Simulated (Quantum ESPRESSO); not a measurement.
# Angle-resolved view of monolayer AsP, part 4 of 10

Wanted: the bands by layer, the work function or ionisation potential, and valence spectra of monolayer AsP.

Quantum ESPRESSO 7.5; DFT, PBEsol, plane waves, ultrasoft GBRV pseudopotentials, scalar-relativistic (the session's first sound run).

So far, work function, upper face (eV): step 5 (planar potential and vacuum level) 4.08.

## 6. Projected DOS and spectra

projwfc.x splits the states by atom and shell, which the spectra need, since each shell has its own cross section.

Contents of projwfc.in:

```
&projwfc
  prefix = 'pes'
  outdir = './tmp'
  filpdos = 'pes'
  ngauss = 0
  degauss = 0.00882
  DeltaE = 0.05
  Emin = -30.37
  Emax = 11.63
/
```

Started as:

```
$ OMP_NUM_THREADS=1 mpirun -n 4 projwfc.x -in projwfc.in > projwfc.out
```

Output:

```text
[banner, memory and clock lines left out]
Program PROJWFC v.7.5 starts

          URL

     ./tmp/pes.save/

     IMPORTANT: XC functional enforced from input :
     Exchange-correlation= PBESOL
                           (   1   4  10   8   0   0   0)
     Any further DFT definition will be discarded
     Please, verify this is what you really want

     negative rho (up, down):  2.907E-04 0.000E+00

     Gaussian broadening (read from input): ngauss,degauss=   0    0.008820

     Calling projwave ....
     one sub-group per band group will be used

     linear algebra parallelized on   4 procs

  Problem Sizes
  natomwfc =           16
  nx       =            8
  nbnd     =           18
  nkstot   =           20
  npwx     =         1860
  nkb      =           72

     Atomic states used for projection
     (read from pseudopotential files):

     state #   1: atom   1 (As ), wfc  1 (l=0 m= 1)
     state #   2: atom   1 (As ), wfc  2 (l=1 m= 1)
     state #   3: atom   1 (As ), wfc  2 (l=1 m= 2)
     state #   4: atom   1 (As ), wfc  2 (l=1 m= 3)
     state #   5: atom   2 (P  ), wfc  1 (l=0 m= 1)
     state #   6: atom   2 (P  ), wfc  2 (l=1 m= 1)
     state #   7: atom   2 (P  ), wfc  2 (l=1 m= 2)
     state #   8: atom   2 (P  ), wfc  2 (l=1 m= 3)
     state #   9: atom   3 (P  ), wfc  1 (l=0 m= 1)
     state #  10: atom   3 (P  ), wfc  2 (l=1 m= 1)
     state #  11: atom   3 (P  ), wfc  2 (l=1 m= 2)
     state #  12: atom   3 (P  ), wfc  2 (l=1 m= 3)
     state #  13: atom   4 (As ), wfc  1 (l=0 m= 1)
     state #  14: atom   4 (As ), wfc  2 (l=1 m= 1)
     state #  15: atom   4 (As ), wfc  2 (l=1 m= 2)
     state #  16: atom   4 (As ), wfc  2 (l=1 m= 3)

 k =   0.0000000000  0.0000000000  0.0000000000
==== e(   1) =   -15.79085 eV ====
     psi = 0.228*[#   5]+0.228*[#   9]+0.220*[#   1]+0.220*[#  13]+0.024*[#   2]
          +0.024*[#  14]+0.022*[#   6]+0.022*[#  10]+0.003*[#   4]+0.003*[#  16]
          +0.003*[#   8]+0.003*[#  12]
    |psi|^2 = 0.999
==== e(   2) =   -13.15903 eV ====
     psi = 0.248*[#   1]+0.248*[#  13]+0.177*[#   5]+0.177*[#   9]+0.028*[#   6]
          +0.028*[#  10]+0.017*[#   8]+0.017*[#  12]+0.015*[#   2]+0.015*[#  14]
          +0.012*[#   4]+0.012*[#  16]
    |psi|^2 = 0.996
==== e(   3) =    -9.51391 eV ====
     psi = 0.222*[#   1]+0.222*[#  13]+0.168*[#   5]+0.168*[#   9]+0.065*[#   6]
          +0.065*[#  10]+0.021*[#   8]+0.021*[#  12]+0.014*[#   4]+0.014*[#  16]
          +0.007*[#   2]+0.007*[#  14]
    |psi|^2 = 0.993
==== e(   4) =    -6.11146 eV ====
     psi = 0.207*[#   2]+0.207*[#  14]+0.184*[#   6]+0.184*[#  10]+0.044*[#   5]
          +0.044*[#   9]+0.040*[#   4]+0.040*[#  16]+0.013*[#   8]+0.013*[#  12]
          +0.002*[#   1]+0.002*[#  13]
    |psi|^2 = 0.980
==== e(   5) =    -5.56647 eV ====
     psi = 0.227*[#   5]+0.227*[#   9]+0.193*[#   1]+0.193*[#  13]+0.029*[#   4]
          +0.029*[#  16]+0.025*[#   6]+0.025*[#  10]+0.017*[#   2]+0.017*[#  14]
          +0.008*[#   8]+0.008*[#  12]
    |psi|^2 = 0.997
==== e(   6) =    -5.33429 eV ====
     psi = 0.253*[#   8]+0.253*[#  12]+0.174*[#   4]+0.174*[#  16]+0.028*[#   6]
          +0.028*[#  10]+0.028*[#   2]+0.028*[#  14]+0.008*[#   5]+0.008*[#   9]
          +0.002*[#   1]+0.002*[#  13]
    |psi|^2 = 0.987
==== e(   7) =    -4.49084 eV ====
     psi = 0.283*[#   7]+0.283*[#  11]+0.211*[#   3]+0.211*[#  15]
    |psi|^2 = 0.988
==== e(   8) =    -2.94195 eV ====
     psi = 0.223*[#   8]+0.223*[#  12]+0.214*[#   4]+0.214*[#  16]+0.026*[#   2]
          +0.026*[#  14]+0.013*[#   6]+0.013*[#  10]+0.011*[#   5]+0.011*[#   9]
          +0.008*[#   1]+0.008*[#  13]
    |psi|^2 = 0.989
==== e(   9) =    -2.54472 eV ====
     psi = 0.252*[#   7]+0.252*[#  11]+0.240*[#   3]+0.240*[#  15]
    |psi|^2 = 0.984
==== e(  10) =    -0.72951 eV ====
     psi = 0.231*[#   2]+0.231*[#  14]+0.201*[#   6]+0.201*[#  10]+0.025*[#   1]
          +0.025*[#  13]+0.022*[#   5]+0.022*[#   9]+0.010*[#   8]+0.010*[#  12]
          +0.002*[#   4]+0.002*[#  16]
    |psi|^2 = 0.983
==== e(  11) =    -0.45485 eV ====
     psi = 0.243*[#   2]+0.243*[#  14]+0.144*[#   6]+0.145*[#  10]+0.029*[#   5]
          +0.029*[#   9]+0.026*[#   1]+0.026*[#  13]+0.023*[#   4]+0.023*[#  16]
          +0.014*[#   8]+0.014*[#  12]
    |psi|^2 = 0.959
==== e(  12) =     0.77713 eV ====
     psi = 0.117*[#   8]+0.117*[#  12]+0.110*[#   4]+0.110*[#  16]+0.017*[#   5]
          +0.017*[#   9]+0.016*[#   1]+0.016*[#  13]+0.004*[#   6]+0.004*[#  10]
          +0.001*[#   2]+0.001*[#  14]
    |psi|^2 = 0.529
==== e(  13) =     1.92164 eV ====
     psi = 0.209*[#   4]+0.209*[#  16]+0.162*[#   8]+0.162*[#  12]+0.017*[#   5]
          +0.017*[#   9]+0.016*[#   1]+0.016*[#  13]+0.002*[#   6]+0.002*[#  10]

    |psi|^2 = 0.811
==== e(  14) =     2.95962 eV ====
     psi = 0.277*[#   3]+0.277*[#  15]+0.203*[#   7]+0.203*[#  11]
    |psi|^2 = 0.961
==== e(  15) =     3.14741 eV ====
     psi = 0.002*[#   6]+0.002*[#  10]
    |psi|^2 = 0.008
==== e(  16) =     3.69490 eV ====
     psi = 0.002*[#   6]+0.002*[#  10]+0.001*[#   8]+0.001*[#  12]
    |psi|^2 = 0.010
[...]
psi = 0.002*[#   6]+0.002*[#  10]
[...]
psi = 0.244*[#   7]+0.244*[#  11]+0.241*[#   3]+0.241*[#  15]
[...]
k =   0.0000000000  0.1430116047  0.0000000000
[...]
psi = 0.214*[#   5]+0.214*[#   9]+0.206*[#   1]+0.206*[#  13]+0.022*[#   6]
          +0.022*[#  10]+0.022*[#   2]+0.022*[#  14]+0.018*[#   4]+0.018*[#  16]
          +0.017*[#   8]+0.017*[#  12]
[...]
psi = 0.242*[#   1]+0.242*[#  13]+0.170*[#   5]+0.170*[#   9]+0.030*[#   8]
          +0.030*[#  12]+0.023*[#   6]+0.023*[#  10]+0.021*[#   4]+0.021*[#  16]
          +0.012*[#   2]+0.012*[#  14]
[...]
psi = 0.195*[#   1]+0.195*[#  13]+0.150*[#   5]+0.150*[#   9]+0.055*[#   6]
          +0.055*[#  10]+0.047*[#   8]+0.047*[#  12]+0.035*[#   4]+0.035*[#  16]
          +0.015*[#   2]+0.015*[#  14]
[...]
psi = 0.144*[#   5]+0.144*[#   9]+0.097*[#   1]+0.097*[#  13]+0.076*[#   4]
          +0.076*[#  16]+0.068*[#   6]+0.068*[#  10]+0.056*[#   8]+0.056*[#  12]
          +0.055*[#   2]+0.055*[#  14]
[...]
psi = 0.163*[#   6]+0.163*[#  10]+0.138*[#   2]+0.138*[#  14]+0.068*[#   1]
          +0.068*[#  13]+0.062*[#   4]+0.062*[#  16]+0.058*[#   5]+0.058*[#   9]
          +0.005*[#   8]+0.005*[#  12]
[...]
+0.019*[#   1]+0.019*[#  13]
[...]
psi = 0.286*[#   7]+0.286*[#  11]+0.208*[#   3]+0.208*[#  15]
[...]
psi = 0.249*[#   7]+0.249*[#  11]+0.242*[#   3]+0.242*[#  15]
[...]
+0.015*[#   9]
[...]
+0.008*[#  16]
[...]
+0.011*[#  13]
[...]
+0.001*[#  13]
[...]
+0.003*[#   9]
[...]
+0.011*[#   3]+0.011*[#  15]+0.001*[#   2]+0.001*[#  14]
[...]
+0.007*[#   1]+0.007*[#  13]+0.002*[#   6]+0.002*[#  10]
[...]
+0.003*[#   4]+0.003*[#  16]+0.002*[#   6]+0.002*[#  10]
[...]
+0.001*[#  10]+0.001*[#  12]+0.001*[#  14]
[...]
+0.002*[#   1]+0.002*[#  13]+0.001*[#   5]+0.001*[#   9]
[...]
k =   0.1250000000  0.2860232093  0.0000000000
[...]
+0.026*[#   2]+0.026*[#  14]+0.002*[#   3]+0.002*[#  15]
[...]
+0.011*[#   6]+0.011*[#  10]+0.008*[#   5]+0.008*[#   9]
[...]
+0.003*[#  10]+0.001*[#   5]+0.001*[#   9]
[...]
+0.001*[#   4]+0.001*[#  16]+0.001*[#   1]
[...]
k =   0.1250000000 -0.4290348140  0.0000000000
[...]
+0.004*[#   7]+0.004*[#  11]+0.004*[#   3]+0.004*[#  15]
[...]
+0.015*[#   4]+0.015*[#  16]+0.002*[#   7]+0.002*[#  11]
[...]
+0.017*[#   8]+0.017*[#  12]+0.002*[#   3]+0.002*[#  15]
[...]
+0.011*[#   5]+0.011*[#   9]+0.001*[#   2]+0.001*[#  14]
[...]
+0.005*[#   6]+0.005*[#  10]+0.003*[#   4]+0.003*[#  16]
[...]
+0.017*[#   8]+0.017*[#  12]+0.002*[#   1]+0.002*[#  13]
[...]
psi = 0.002*[#   8]+0.002*[#  12]
[...]
k =   0.2500000000  0.0000000000  0.0000000000
[...]
k =   0.2500000000  0.1430116047  0.0000000000
[...]
k =   0.2500000000  0.2860232093  0.0000000000
[...]
k =   0.2500000000 -0.4290348140  0.0000000000
[...]
k =   0.3750000000  0.0000000000  0.0000000000
[...]
k =   0.3750000000  0.1430116047  0.0000000000
[...]
+0.004*[#   1]+0.004*[#  13]
[...]
+0.001*[#   1]+0.001*[#  13]
[...]
k =   0.3750000000  0.2860232093  0.0000000000
[...]
+0.006*[#   5]+0.006*[#   9]
[...]
k =   0.3750000000 -0.4290348140  0.0000000000
[...]
+0.012*[#   7]+0.012*[#  11]
[...]
+0.011*[#   3]+0.011*[#  15]+0.001*[#   6]+0.001*[#  10]
[...]
+0.013*[#   2]+0.013*[#  14]+0.007*[#   4]+0.007*[#  16]
[...]
+0.017*[#   8]+0.017*[#  12]+0.008*[#   2]+0.008*[#  14]
[...]
+0.017*[#   7]+0.017*[#  11]+0.006*[#   2]+0.006*[#  14]
[...]
+0.006*[#   7]+0.006*[#  11]+0.002*[#   1]+0.002*[#  13]
[...]
+0.003*[#   3]+0.003*[#  15]
[...]
+0.036*[#  15]+0.008*[#   2]+0.008*[#  14]+0.003*[#   7]+0.003*[#  11]
          +0.002*[#   8]+0.002*[#  12]
[...]
+0.043*[#  14]+0.013*[#   3]+0.013*[#  15]+0.011*[#   8]+0.011*[#  12]
          +0.007*[#   1]+0.007*[#  13]+0.003*[#   5]+0.003*[#   9]+0.001*[#   6]
[...]
+0.095*[#  10]+0.003*[#   7]+0.003*[#  11]+0.002*[#   1]+0.002*[#  13]
          +0.001*[#   4]+0.001*[#  16]
[...]
+0.009*[#  10]+0.009*[#   7]+0.009*[#  11]+0.004*[#   5]+0.004*[#   9]
          +0.004*[#   4]+0.004*[#  16]+0.002*[#   1]+0.002*[#  13]
[...]
+0.016*[#  14]+0.003*[#   5]+0.003*[#   9]+0.002*[#   1]+0.002*[#  13]
          +0.001*[#   6]+0.001*[#  10]
[...]
+0.014*[#   9]+0.013*[#   2]+0.013*[#  14]+0.013*[#   1]+0.013*[#  13]
          +0.012*[#   4]+0.012*[#  16]+0.009*[#   7]+0.009*[#  11]
[...]
+0.013*[#  13]+0.006*[#   5]+0.006*[#   9]+0.004*[#   6]+0.004*[#  10]
          +0.003*[#   8]+0.003*[#  12]+0.002*[#   3]+0.002*[#  15]
[...]
k =  -0.5000000000  0.0000000000  0.0000000000
[...]
+0.016*[#  14]+0.011*[#   4]+0.011*[#  16]
[...]
+0.033*[#  10]+0.016*[#   8]+0.016*[#  12]
[...]
+0.078*[#  12]+0.002*[#   5]+0.002*[#   9]
[...]
+0.138*[#  16]+0.016*[#   1]+0.016*[#  13]
[...]
+0.026*[#   9]+0.013*[#   3]+0.013*[#  15]
[...]
+0.087*[#  11]+0.026*[#   4]+0.027*[#  16]
[...]
+0.031*[#  11]+0.027*[#   1]+0.027*[#  13]
[...]
+0.092*[#  12]+0.089*[#   3]+0.089*[#  15]
[...]
+0.037*[#  16]+0.004*[#   2]+0.004*[#  14]
[...]
+0.030*[#  12]
[...]
psi = 0.010*[#   3]+0.010*[#  15]+0.005*[#   5]+0.004*[#   9]
[...]
psi = 0.002*[#   7]+0.002*[#  11]
[...]
k =  -0.5000000000  0.1430116047  0.0000000000
[...]
+0.047*[#  10]
[...]
+0.005*[#  10]
[...]
k =  -0.5000000000  0.2860232093  0.0000000000
[...]
+0.003*[#  12]
[...]
k =  -0.5000000000 -0.4290348140  0.0000000000
[...]
+0.030*[#  15]
[...]
+0.031*[#  11]
[...]
+0.107*[#  10]
[...]
+0.060*[#  12]+0.036*[#   3]+0.036*[#  15]
[...]
psi = 0.400*[#   2]+0.400*[#  14]+0.044*[#   1]+0.044*[#  13]+0.030*[#   4]
          +0.030*[#  16]+0.024*[#   7]+0.024*[#  11]
[...]
==== e(  11) =     1.43184 eV ====
     psi = 0.322*[#   2]+0.322*[#  14]+0.040*[#   4]+0.040*[#  16]+0.018*[#   1]
          +0.018*[#  13]
    |psi|^2 = 0.760
==== e(  12) =     1.98773 eV ====
     psi = 0.234*[#   6]+0.234*[#  10]+0.050*[#   5]+0.050*[#   9]+0.034*[#   3]
          +0.034*[#  15]+0.001*[#   8]+0.001*[#  12]
    |psi|^2 = 0.640
==== e(  13) =     3.93311 eV ====
     psi = 0.112*[#   2]+0.112*[#  14]+0.072*[#   4]+0.072*[#  16]+0.063*[#   7]
          +0.063*[#  11]+0.013*[#   1]+0.013*[#  13]
    |psi|^2 = 0.520
==== e(  14) =     4.11622 eV ====
     psi = 0.149*[#   6]+0.149*[#  10]+0.086*[#   8]+0.086*[#  12]+0.076*[#   3]
          +0.076*[#  15]+0.003*[#   5]+0.003*[#   9]
    |psi|^2 = 0.628
==== e(  15) =     5.20560 eV ====
     psi = 0.143*[#   8]+0.143*[#  12]+0.133*[#   3]+0.133*[#  15]+0.013*[#   6]
          +0.013*[#  10]+0.012*[#   5]+0.012*[#   9]
    |psi|^2 = 0.605
==== e(  16) =     5.60430 eV ====
     psi = 0.161*[#   4]+0.161*[#  16]+0.146*[#   7]+0.146*[#  11]+0.007*[#   2]
          +0.007*[#  14]+0.004*[#   1]+0.004*[#  13]
    |psi|^2 = 0.639
==== e(  17) =     5.88053 eV ====
     psi = 0.094*[#   3]+0.094*[#  15]+0.079*[#   8]+0.079*[#  12]+0.005*[#   5]
          +0.005*[#   9]+0.001*[#   6]+0.001*[#  10]
    |psi|^2 = 0.357
==== e(  18) =     6.55619 eV ====
     psi = 0.006*[#   4]+0.006*[#  16]
    |psi|^2 = 0.014

Lowdin Charges:

     Atom #   1: total charge =   4.9047, s =  1.7690,
     Atom #   1: total charge =   4.9047, p =  3.1357, pz=  1.1276, px=  0.9649, py=  1.0433,
     Atom #   2: total charge =   4.9728, s =  1.6556,
     Atom #   2: total charge =   4.9728, p =  3.3171, pz=  1.1220, px=  1.0439, py=  1.1513,
     Atom #   3: total charge =   4.9728, s =  1.6556,
     Atom #   3: total charge =   4.9728, p =  3.3171, pz=  1.1220, px=  1.0439, py=  1.1513,
     Atom #   4: total charge =   4.9047, s =  1.7690,
     Atom #   4: total charge =   4.9047, p =  3.1357, pz=  1.1276, px=  0.9649, py=  1.0433,
     Spilling Parameter:   0.0122
```

Run time: 0.98 s. Hardware: 4 MPI ranks of Arm Neoverse V2, shared host; 3.6 s of CPU time.

Numbers from this step:

```yaml
zero_of_energy: Fermi level
share_of_occupied_states_in_no_projected_shell: 0.0117 of the occupied states in the window
dos_at_the_fermi_level: 0.7044 states/eV/cell
```

The DOS has structure finer than the step of the table below, so its rows give means over 1 eV, whole bins alone (the curve runs from -15.8 to 4.44 eV). Peaks (eV: height): total -2.5: 4.45, 1.5: 3.96, 2.0: 3.98, 3.7: 4.95; P 3p -5.1: 1.54, -4.8: 1.54, -2.5: 1.96, 3.7: 1.63; As 4p -3.5: 1.43, -2.5: 1.98, 1.5: 1.81, 2.0: 2.22; As 4s -12.6: 1.10, -12.2: 0.863, -10.4: 1.39, -9.9: 0.765; P 3s -14.6: 0.613, -12.8: 0.899, -9.6: 0.656, -8.2: 0.686.

DOS against E, zero at the Fermi level; means over each step; values in states/eV/cell:

```csv
E (eV),total,P 3p,As 4p,As 4s,P 3s
-15,0.751,0.0761,0.0780,0.290,0.305
-14,0.782,0.109,0.103,0.276,0.293
-13,1.47,0.194,0.149,0.596,0.529
-12,0.973,0.126,0.0903,0.449,0.305
-11,0.406,0.0741,0.0438,0.199,0.0870
-10,1.68,0.330,0.181,0.742,0.422
-9,0.834,0.105,0.170,0.154,0.399
-8,0.473,0.0743,0.103,0.106,0.186
-7,0.605,0.146,0.150,0.130,0.175
-6,1.36,0.626,0.554,0.0783,0.0876
-5,2.44,1.19,0.992,0.118,0.107
-4,1.95,0.982,0.785,0.0722,0.0779
-3,2.35,0.959,1.17,0.0952,0.0880
-2,2.29,0.951,1.04,0.139,0.119
-1,1.47,0.641,0.594,0.0782,0.117
0,0.475,0.175,0.226,0.0264,0.0282
1,2.19,0.775,0.964,0.122,0.138
2,3.06,0.916,1.49,0.122,0.157
3,2.24,0.993,0.787,0.0416,0.101
```

Sums over each group's atoms; a table of it gives point samples, which can step over narrow peaks. Table of DOS of the group by E, zero at the Fermi level; 7 of 8 lines; values in states/eV:

```csv
E (eV),layer 1: P 3p,layer 2: P 3p,layer 1: As 4p,layer 2: As 4p,layer 1: As 4s,layer 2: As 4s,layer 1: P 3s
-15,0.0270,0.0270,0.0280,0.0280,0.117,0.117,0.121
-14,0.0672,0.0672,0.0738,0.0738,0.164,0.164,0.208
-13,0.0904,0.0904,0.0690,0.0690,0.256,0.256,0.223
-12,0.0618,0.0618,0.0457,0.0457,0.239,0.239,0.153
-11,0.0388,0.0388,0.0261,0.0261,0.0987,0.0987,0.0503
-10,0.162,0.162,0.0697,0.0697,0.359,0.359,0.151
-9,0.0510,0.0510,0.104,0.104,0.0662,0.0662,0.235
-8,0.0443,0.0443,0.0622,0.0622,0.0619,0.0619,0.111
-7,0.0333,0.0333,0.0369,0.0369,0.0513,0.0513,0.0676
-6,0.307,0.307,0.258,0.258,0.0293,0.0293,0.0398
-5,0.665,0.665,0.556,0.556,0.0624,0.0624,0.0589
-4,0.437,0.437,0.301,0.301,0.0324,0.0324,0.0349
-3,0.460,0.460,0.475,0.475,0.0356,0.0356,0.0355
-2,0.424,0.424,0.432,0.432,0.0584,0.0584,0.0562
-1,0.370,0.370,0.311,0.311,0.0338,0.0338,0.0746
0,0.0912,0.0912,0.122,0.122,0.0140,0.0140,0.0180
1,0.382,0.382,0.446,0.446,0.0559,0.0559,0.0696
2,0.425,0.425,0.915,0.915,0.0643,0.0643,0.0702
3,0.362,0.362,0.255,0.255,0.0152,0.0152,0.0313
4,0.320,0.320,0.301,0.301,0.0212,0.0212,0.0386
```

This run's widths, added to any smearing of the DOS itself: Gaussian 0.3 eV, Lorentzian 0.2 eV plus 0.08 an eV of depth. Table of intensity by binding energy, zero at the Fermi level; values in % of the maximum within 13 eV:

```csv
binding energy (eV),21.2 eV,40.8 eV,60 eV,1486.7 eV,9251.7 eV
-1.0,2.06,2.62,2.78,2.64,2.01
-0.5,3.21,3.90,4.10,3.89,2.82
0.0,9.96,11.1,11.3,11.1,7.41
0.5,20.5,22.7,22.9,22.2,14.2
1.0,46.1,54.7,59.3,50.6,32.1
1.5,55.6,65.0,71.7,61.1,41.0
2.0,69.4,73.5,76.1,72.2,46.6
2.5,99.0,99.0,99.1,98.6,61.1
3.0,75.0,74.6,76.2,72.1,42.3
3.5,69.2,70.9,74.7,66.8,39.0
4.0,59.2,65.3,73.3,58.4,34.5
4.5,65.9,71.6,79.8,64.5,38.0
5.0,67.9,76.2,84.7,69.9,43.8
5.5,52.3,61.9,68.1,58.6,39.8
6.0,39.7,49.3,53.9,47.3,33.7
6.5,27.2,39.1,42.2,39.5,32.2
7.0,15.7,31.7,33.7,34.7,33.9
7.5,10.5,27.0,28.4,30.6,32.0
8.0,11.1,33.1,34.3,37.7,40.0
8.5,12.8,42.7,44.0,48.8,52.2
9.0,12.9,47.1,48.8,54.2,59.2
9.5,12.8,51.3,55.0,62.9,74.4
10.0,12.3,54.5,60.9,73.6,95.8
10.5,9.53,47.0,53.3,66.4,89.6
11.0,5.64,36.0,40.3,50.2,67.0
11.5,-,36.8,40.7,50.5,66.5
12.0,-,46.6,51.1,63.7,83.7
12.5,-,56.3,61.5,76.1,99.2
13.0,-,53.9,58.5,71.3,91.4
13.5,-,45.5,49.0,59.1,74.4
14.0,-,39.7,42.6,50.9,63.2
14.5,-,34.3,36.6,43.9,54.4
15.0,-,27.8,29.7,35.7,44.5
15.5,-,18.8,20.0,24.2,30.2
```

(Continued in part 5 of 10.)

[Logs are printed without paths, hosts, clocks, repeated set-up lines and the standing remarks that a program may print on its own settings, such as how far it seeks lower states.]

[Hosts, paths, dates, database ids (printed as entryN), source tags and the programs' standing remarks are cut or masked in the printed files.]

[Maps of the electrostatic potential energy from the unnamed code leave out the sawtooth potential of an applied field or a dipole correction, so their vacuum need not be flat; work functions include it.]
